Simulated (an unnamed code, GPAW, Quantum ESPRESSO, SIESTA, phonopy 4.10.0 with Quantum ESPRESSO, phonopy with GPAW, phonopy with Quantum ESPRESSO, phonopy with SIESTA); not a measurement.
**GaN (F-43m): phonons from several programs**

How far do programs and bases agree on the phonons of GaN (F-43m)?

Main program and level: Quantum ESPRESSO 7.5; DFT LDA, scalar-relativistic, plane waves, PseudoDojo norm-conserving pseudopotentials (first level).

**1. Starting point**

It takes space group F-43m (No. 216, cubic). Conventional cell: a = 4.507 Å, b = 4.507 Å, c = 4.507 Å, α = 90.00°, β = 90.00°, γ = 90.00°. Nearest to Ga lie 4 N at 1.95 Å. N has 4 Ga at 1.95 Å nearest. Farther neighbours and most contacts between anions are not listed.

**2. A first look**

A cheap run with smearing and empty bands tells whether the crystal has a gap, which sets the smearing width and the k meshes later on.

This step: DFT LDA, scalar-relativistic, plane waves, PAW; PAW set soft_1 (unnamed code).

The input, input.yaml:

```yaml
crystal:
  lattice:
    - [-2.25350061, 0.0, 2.25350061]
    - [0.0, 2.25350061, 2.25350061]
    - [-2.25350061, 2.25350061, 0.0]
  atoms:
    - { symbol: Ga, position: [0.0, 0.0, 0.0] }
    - { symbol: "N", position: [0.75, 0.75, 0.75] }
kpoints:
  mp_grid: { grid: [8, 8, 8] }
hamiltonian:
  xc: lda
  pseudopotentials: { kind: paw, paw: { folder: soft_1 }, xc_functional: pbe }
scf:
  occupations: { method: gaussian, width: 0.1 }
output:
  forces: true
  stress: true
  eigenvalues: true
```

The run is started by

```
> dft run input.yaml --threads 4 --pin off --max-ram 9216MiB --backend cpu --events-out ev --progress --plain --runs-dir out
```

Numbers of over 12 decimals in the logs are rounded to 6 here.

The program printed:

```text
Engine: dft, x86_64-unknown-linux-gnu
Pseudopotentials: kind: paw
Pseudopotential: Ga, paw, valence charge 13, recommended cutoff 420 eV (normal), soft_1/Ga.paw
Pseudopotential: N, paw, valence charge 5, recommended cutoff 420 eV (normal), soft_1/N.paw
Functional definition: SPW92
  exchange = slater_x
  correlation = pw_c
Crystal: 2 atoms, lattice volume = 22.888 Å³
Basis set: ecut = 420 eV, 459 PW (Γ)
Bands: 13, of which v1, the nominal top of the filled ones, is band 9 counted from 1 (8 counted from 0)
Symmetry: 24 space group operations
Space group: F-43m (ITA 216), of the structure as read, at distance tolerance 2.8e-5 Å
k-points: 29 of 512 (time reversal used)
Non-local potential: Ga, projectors of the file, l = 0: 2, l = 1: 2, l = 2: 3, l = 3: 1
Non-local potential: N, projectors of the file, l = 0: 2, l = 1: 2, l = 2: 1
[...]
E_ewald      = -1587.434952
  E_core_change = 1.808525  (= ΣΔE_core)
  E_smearing   = -0.000000  (= −TS)
  E_closure    = -0.000000  (closes the sum)
  Σ components = -4082.071002   (vs F -4082.071002, Δ=0.00e0)
--- Forces (eV/Å), atoms counted from 1 ---
  atom   1  Ga    -0.00000000    -0.00000000    -0.00000000
  atom   2  N     -0.00000000    -0.00000000     0.00000000
  max |Σ_I F_I| component: 1.14e-16 eV/Å
--- Stress (GPa, compression-positive) ---
       -6.506693      -0.000000       0.000000
       -0.000000      -6.506693       0.000000
        0.000000       0.000000      -6.506693
  P = ⅓ Tr σ = -6.5067 GPa (-65.067 kbar)
--- Band table (eV; the first three rows and the last of 29) ---
  k-point 0: bands = [... 5 lower, -3.9989, 9.2687, 9.2687, 9.2687, 11.0046, 19.3935, 19.3935, 19.3935]
  k-point 1: bands = [... 5 lower, -4.0006, 7.7470, 9.1047, 9.1047, 12.1294, 18.6821, 19.6319, 19.6319]
  k-point 2: bands = [... 5 lower, -3.9138, 5.4015, 8.7413, 8.7413, 13.2791, 17.8813, 19.8602, 19.8602]
  k-point 28: bands = [... 5 lower, -1.8289, 3.4907, 5.5310, 5.5819, 15.3895, 17.4966, 19.4212, 20.1805]
[key lines of the parts left out:]
SCF converged after 7 iterations
Free energy (F): -4082.071002 eV
Fermi energy:    10.139802 eV
```

Wall time 0.39 s (4 threads of Intel Xeon Platinum 8559C (Emerald Rapids), shared host); peak memory 0.32 GiB.

Numbers from this step:

* pressure: -6.507 GPa
* gap on the k-mesh: 1.736 eV
* volume per atom: 11.44 Å³

A gap of 1.7 eV opens on this mesh, so the crystal is taken as an insulator; the start stands at -6.5 GPa.

**3. The level's own cell, Quantum ESPRESSO LDA**

A level has its own equilibrium cell, which is sought here; levels that aren't relaxed below take the first one's cell. Plane waves with PseudoDojo NC potentials: the basis doesn't move with the atoms and converges with the cutoff.

This step: DFT LDA, scalar-relativistic, plane waves, PseudoDojo norm-conserving pseudopotentials (Quantum ESPRESSO 7.5).

The input, relax.py:

```python
import os
import numpy as np
from ase.io import read, write
from ase.calculators.espresso import Espresso, EspressoProfile
from ase.constraints import FixSymmetry
from ase.optimize import BFGS
from ase.filters import FrechetCellFilter

def calculator(label):
    return Espresso(profile=EspressoProfile(command='mpirun -n 4 pw.x -nk 4', pseudo_dir=os.path.abspath('pseudo')), directory=label,
                    pseudopotentials={'Ga': 'Ga.upf', 'N': 'N.upf'}, kpts=(10, 10, 10),
                    input_data=dict(ecutwfc=88.0, ecutrho=352.0, occupations='smearing', smearing='gaussian', degauss=0.002, conv_thr=1e-10,
                                    mixing_beta=0.7, electron_maxstep=200, tprnfor=True, tstress=True))

atoms = read('POSCAR')
atoms.set_constraint(FixSymmetry(atoms, symprec=1e-3))
atoms.calc = calculator('relax')
opt = BFGS(FrechetCellFilter(atoms), trajectory='relax.traj')
if not opt.run(fmax=0.002, steps=80):
    raise RuntimeError('relaxation not converged')
print('cell', atoms.cell.cellpar().round(4), 'volume per atom', round(atoms.get_volume() / len(atoms), 4))
```

The input, POSCAR:

```
Ga N 
 1.0000000000000000
    -2.2535006100000001    0.0000000000000000    2.2535006100000001
     0.0000000000000000    2.2535006100000001    2.2535006100000001
    -2.2535006100000001    2.2535006100000001    0.0000000000000000
 Ga  N  
   1   1
Direct
 -0.0000000000000000  0.0000000000000000 -0.0000000000000000
  0.7500000000000000  0.7500000000000000  0.7500000000000000
```

The run is started by

```
> python relax.py
```

The program printed:

```text
[clock times left out]
Step          Energy          fmax
BFGS:    0    -2361.242982        0.483482
BFGS:    1    -2361.251599        0.349406
BFGS:    2    -2361.260630        0.017167
BFGS:    3    -2361.260653        0.000760
cell [ 3.1488  3.1488  3.1488 60.     60.     60.    ] volume per atom 11.0382
```

The steps of the relaxation:

| step | energy less that of the first step (eV) | volume (Å³) |
| --- | --- | --- |
| 1 | 0.0000 | 22.89 |
| 2 | -0.0086 | 22.65 |
| 3 | -0.0176 | 22.05 |
| 4 | -0.0177 | 22.08 |

| conventional cell, symmetrised | before | after | change |
| --- | --- | --- | --- |
| a (Å) | 4.507 | 4.453 | -1.2 % |
| b (Å) | 4.507 | 4.453 | -1.2 % |
| c (Å) | 4.507 | 4.453 | -1.2 % |
| volume (Å³/atom) | 11.44 | 11.04 | -3.5 % |

The relaxed structure:

```
CELL_PARAMETERS angstrom
-2.22655 0.00000 2.22655
0.00000 2.22655 2.22655
-2.22655 2.22655 0.00000
ATOMIC_POSITIONS crystal
Ga 0.00000 0.00000 0.00000
N 0.75000 0.75000 0.75000
```

Worked out from the results:

| Quantity | Value |
| --- | --- |
| volume per atom | 11.04 Å³ |

The cutoff is raised for this step, since the stress converges more slowly than the forces and a low one would shrink the cell.

**4. Forces on displaced supercells, Quantum ESPRESSO LDA (own cell)**

Moving one atom of a 2×2×2 supercell by 0.01 Å and reading all forces gives a row of force constants; symmetry keeps the number of cells small.

The input, forces.py:

```python
import os
import numpy as np
from ase.io import read, write
from ase.calculators.espresso import Espresso, EspressoProfile
from glob import glob

def calculator(label):
    return Espresso(profile=EspressoProfile(command='mpirun -n 4 pw.x -nk 4', pseudo_dir=os.path.abspath('pseudo')), directory=label,
                    pseudopotentials={'Ga': 'Ga.upf', 'N': 'N.upf'}, kpts=(5, 5, 5),
                    input_data=dict(ecutwfc=72.0, ecutrho=288.0, occupations='smearing', smearing='gaussian', degauss=0.002, conv_thr=1e-10,
                                    mixing_beta=0.7, electron_maxstep=200, tprnfor=True, tstress=False))

forces = []
for name in sorted(glob('POSCAR-*')):
    atoms = read(name, format='vasp')
    atoms.calc = calculator(name.replace('POSCAR', 'disp'))
    forces.append(atoms.get_forces())
    print(name, 'energy', round(atoms.get_potential_energy(), 6), 'eV  largest force', round(float(abs(forces[-1]).max()), 5), 'eV/A', flush=True)
np.save('forces.npy', np.array(forces))
```

The input, POSCAR:

```
Ga N 
 1.0000000000000000
    -2.2265494999999995    0.0000000000000000    2.2265494999999995
     0.0000000000000000    2.2265494999999995    2.2265494999999991
    -2.2265494999999995    2.2265494999999995    0.0000000000000000
 Ga  N  
   1   1
Direct
 -0.0000000000000000  0.0000000000000000 -0.0000000000000000
  0.7499999999999999  0.7499999999999999  0.7500000000000001
```

The input, displace.py:

```python
import phonopy
from phonopy.interface.calculator import read_crystal_structure, write_supercells_with_displacements

cell, info = read_crystal_structure('POSCAR', interface_mode='vasp')
ph = phonopy.Phonopy(cell, supercell_matrix=[2, 2, 2], primitive_matrix='P')
ph.generate_displacements(distance=0.01)
write_supercells_with_displacements('vasp', ph.supercell, ph.supercells_with_displacements)
ph.save('phonopy_disp.yaml')
print(len(ph.supercells_with_displacements), 'displaced supercells of', len(ph.supercell), 'atoms')
```

The run is started by

```
> python displace.py
> python forces.py
```

The program printed:

```text
POSCAR-001 energy -18889.950194 eV  largest force 0.13648 eV/A
POSCAR-002 energy -18889.950228 eV  largest force 0.13157 eV/A
```

The largest force component is 0.14 eV/Å.

**5. Force constants by phonopy, Quantum ESPRESSO LDA (own cell)**

Forces over shifts give the constants, symmetry fills in the rest, and the drift of the forces is removed so that the acoustic modes vanish at Γ. Only wavevectors that fit the supercell are exact.

The input, phonons.py:

```python
import numpy as np
import phonopy

ph = phonopy.load('phonopy_disp.yaml', produce_fc=False, is_nac=False)
f = np.load('forces.npy')
ph.forces = f - f.mean(axis=1, keepdims=True)
ph.produce_force_constants()
ph.symmetrize_force_constants()
ph.run_mesh([2, 2, 2], is_gamma_center=True)
for q, w, x in zip(ph.mesh.qpoints, ph.mesh.weights, ph.mesh.frequencies):
    print('q', np.round(q, 4), 'weight', w, 'THz', np.round(x, 3))
ph.run_mesh([15, 15, 15], is_gamma_center=True)
ph.run_thermal_properties(temperatures=[100, 300], cutoff_frequency=0.05)
for t, F, S, C in zip(*ph.thermal_properties.thermal_properties):
    print(f'T {t:.0f} K  F {F:.3f} kJ/mol  S {S:.3f} J/K/mol  Cv {C:.3f} J/K/mol')
```

The run is started by

```
> python phonons.py
```

The program printed:

```text
q [0. 0. 0.] weight 1 THz [-0.     0.     0.    16.622 16.622 16.622]
q [-0.5  0.   0. ] weight 4 THz [ 4.131  4.131 10.243 17.327 17.327 20.991]
q [-0.5 -0.5  0. ] weight 3 THz [ 5.821  5.821 10.395 18.484 18.484 20.729]
T 100 K  F 14.757 kJ/mol  S 6.740 J/K/mol  Cv 12.702 J/K/mol
T 300 K  F 10.797 kJ/mol  S 32.422 J/K/mol  Cv 35.223 J/K/mol
```

Numbers from this step:

- share of modes beyond 3i cm⁻¹ on the dense interpolated mesh: 0
- lowest frequency on the path: 0 cm⁻¹
- highest optical zone-centre mode (no LO-TO term): 554.5 cm⁻¹
- lowest optical zone-centre mode: 554.5 cm⁻¹
- lowest mode on the q mesh (acoustic ones at the zone centre apart): 137.8 cm⁻¹

No LO-TO term; unit eigenvectors of the mass-weighted matrix. The modes at Γ (shares of kinetic energy by element, %):

| mode | frequency (cm⁻¹) | symmetry | Ga % | N % |
| --- | --- | --- | --- | --- |
| 1 | 0.0 | T2 | 83 | 17 |
| 2 | 0.0 | T2 | 83 | 17 |
| 3 | 0.0 | T2 | 83 | 17 |
| 4 | 554.5 | T2 | 17 | 83 |
| 5 | 554.5 | T2 | 17 | 83 |
| 6 | 554.5 | T2 | 17 | 83 |

Displacements in mode 4 (554.5 cm⁻¹), the largest set to 1:
```
Ga1  0.00 -0.20 -0.19
N2   0.00  1.00  0.95
```

Frequencies (cm⁻¹) at each irreducible wavevector; negative means imaginary. Frequencies by wavevector:

| q (fractions) | star | mode 1 | mode 2 | mode 3 | mode 4 | mode 5 | mode 6 |
| --- | --- | --- | --- | --- | --- | --- | --- |
| 0 0 0 | 1 | 0 | 0 | 0 | 554.5 | 554.5 | 554.5 |
| -0.5 0 0 | 4 | 137.8 | 137.8 | 341.6 | 578 | 578 | 700.2 |
| -0.5 -0.5 0 | 3 | 194.2 | 194.2 | 346.7 | 616.5 | 616.5 | 691.4 |

Phonopy, no LO-TO term. Phonon branches along the path, in cm⁻¹:

| point | branch 1 | branch 2 | branch 3 | branch 4 | branch 5 | branch 6 |
| --- | --- | --- | --- | --- | --- | --- |
| Γ | 0 | 0 | 0 | 554 | 554 | 554 |
| halfway | 144 | 144 | 254 | 585 | 585 | 624 |
| X | 194 | 194 | 347 | 616 | 616 | 691 |
| halfway | 190 | 214 | 339 | 613 | 625 | 686 |
| U | 179 | 252 | 318 | 604 | 643 | 671 |
| jump to K | 179 | 252 | 318 | 604 | 643 | 671 |
| halfway | 105 | 178 | 262 | 567 | 594 | 638 |
| Γ | 0 | 0 | 0 | 554 | 554 | 554 |
| halfway | 98 | 98 | 249 | 566 | 566 | 629 |
| L | 138 | 138 | 342 | 578 | 578 | 700 |
| halfway | 164 | 223 | 320 | 592 | 615 | 683 |
| W | 207 | 258 | 303 | 618 | 646 | 661 |
| halfway | 201 | 220 | 331 | 617 | 626 | 681 |
| X | 194 | 194 | 347 | 616 | 616 | 691 |

The phonon branches as a text plot (rows in cm⁻¹):

```
    686 |         ********                     *********     ****
    656 |        *        ******             **         *****
    627 |      **   ******   ** **          *         *** *******
    598 |    *******    ****** ** *       **        ******
    569 |******               ***********************
    540 |
    511 |
    481 |
    452 |
    423 |
    394 |
    365 |
    336 |         ********                      ******       ****
    306 |        *        *****               **      *******
    277 |       *         ***  *             *
    248 |      *         *   *  **          *          ******
    219 |     *        **     **           *         **   *****
    190 |    *    ********      * *       *            ***   ****
    160 |       **        ****   * *               ****
    131 |   * **              **  *      *    *******
    102 |  * *                  ** **   *   **
     73 |   *                     * *     **
     44 | **                       **** **
     15 |**                          ***
         Γ           X  U|K            Γ         L        W     X
```

The phonon density of states has structure finer than the step of the table below, so its rows give means over 25 cm⁻¹, whole bins alone (the curve runs from -10 to 730 cm⁻¹). Peaks (cm⁻¹: height): Ga 176.3: 0.0174, 311.3: 0.0225, 581.4: 0.00387; N 586.0: 0.0308, 669.8: 0.0273.

Phonopy on the run's constants, 21x21x21 mesh, Gaussian sigma 5.3 cm-1. Phonon density of states against wavenumber; means over each step; values in 1/cm⁻¹/cell:

| wavenumber (cm⁻¹) | Ga | N |
| --- | --- | --- |
| 25 | 1.8e-4 | 3.4e-5 |
| 50 | 7.9e-4 | 1.5e-4 |
| 75 | 0.00180 | 3.2e-4 |
| 100 | 0.00377 | 6.2e-4 |
| 125 | 0.00805 | 0.00116 |
| 150 | 0.0144 | 0.00178 |
| 175 | 0.0167 | 0.00167 |
| 200 | 0.0132 | 0.00111 |
| 225 | 0.00899 | 6.9e-4 |
| 250 | 0.00871 | 6.0e-4 |
| 275 | 0.00438 | 2.4e-4 |
| 300 | 0.0140 | 2.9e-4 |
| 325 | 0.0147 | 1.8e-4 |
| 350 | 0.00153 | 7.7e-6 |
| 375 | 0 | 0 |
| 400 | 0 | 0 |
| 425 | 0 | 0 |
| 450 | 0 | 0 |
| 475 | 0 | 0 |
| 500 | 0 | 0 |
| 525 | 0 | 5.4e-7 |
| 550 | 5.0e-4 | 0.00281 |
| 575 | 0.00315 | 0.0226 |
| 600 | 0.00302 | 0.0295 |
| 625 | 0.00123 | 0.0189 |
| 650 | 4.2e-4 | 0.0119 |
| 675 | 4.9e-4 | 0.0218 |
| 700 | 3.7e-5 | 0.00360 |

The lowest mode on the 2×2×2 mesh, acoustic ones at Γ apart, lies at 138 cm⁻¹.

**6. Forces on displaced supercells, SIESTA LDA SZP**

Strictly confined atomic orbitals (SZP) keep the basis small; forces then carry an error of the basis and a ripple from the real-space grid.

This step: DFT LDA, numerical atomic orbitals (SZP), PseudoDojo norm-conserving pseudopotentials converted to PSML (SIESTA 5.4.2).

The input, forces.py:

```python
import os
import numpy as np
from ase.io import read, write
from ase.units import Rydberg
from ase.calculators.siesta import Siesta
from ase.calculators.siesta.parameters import Species
from glob import glob

def calculator(label):
    return Siesta(label='siesta', directory=label, command='mpirun -n 4 siesta < PREFIX.fdf > PREFIX.out', xc='PW92', basis_set='SZP',
                  energy_shift=0.02 * Rydberg, mesh_cutoff=800 * Rydberg, spin='non-polarized', pseudo_path=os.path.abspath('pseudo'), symlink_pseudos=True,
                  species=[Species(symbol=e, basis_set='SZP', pseudopotential=e + '.psml') for e in ['Ga', 'N']],
                  fdf_arguments={'kgrid.MonkhorstPack': ['5 0 0 0.0', '0 5 0 0.0', '0 0 5 0.0'], 'SCF.DM.Tolerance': 1e-6, 'MaxSCFIterations': 200, 'SCF.MustConverge': True,
                                 'ElectronicTemperature': '0.01 eV', 'SCF.Mixer.Weight': 0.2, 'SCF.Mixer.History': 8, 'Diag.ParallelOverK': True,
                                 'Grid.CellSampling': ['0.5 0.5 0.0', '0.5 0.0 0.5', '0.0 0.5 0.5']})

forces = []
for name in sorted(glob('POSCAR-*')):
    atoms = read(name, format='vasp')
    atoms.calc = calculator(name.replace('POSCAR', 'disp'))
    forces.append(atoms.get_forces())
    print(name, 'energy', round(atoms.get_potential_energy(), 6), 'eV  largest force', round(float(abs(forces[-1]).max()), 5), 'eV/A', flush=True)
np.save('forces.npy', np.array(forces))
```

POSCAR is that of step 4.

displace.py is that of step 4.

The run is started by

```
> python displace.py
> python forces.py
```

The program printed:

```text
POSCAR-001 energy -18873.04103 eV  largest force 0.15786 eV/A
POSCAR-002 energy -18873.041123 eV  largest force 0.1439 eV/A
```

Worked out from the results:

```yaml
net_force_left_over_by_displaced_cell: 0.01508, 0.01426 eV/Å
```

The largest force components lie between 0.14 and 0.16 eV/Å.

(Continued in part 2 of 2.)

[Host names and launcher messages were left out of these logs when they were recorded.]

[Logs are printed without paths, hosts, clocks, repeated set-up lines and the standing remarks that a program may print on its own settings, such as how far it seeks lower states.]

[Hosts, paths, dates, database ids (printed as entryN), source tags and the programs' standing remarks are cut or masked in the printed files.]
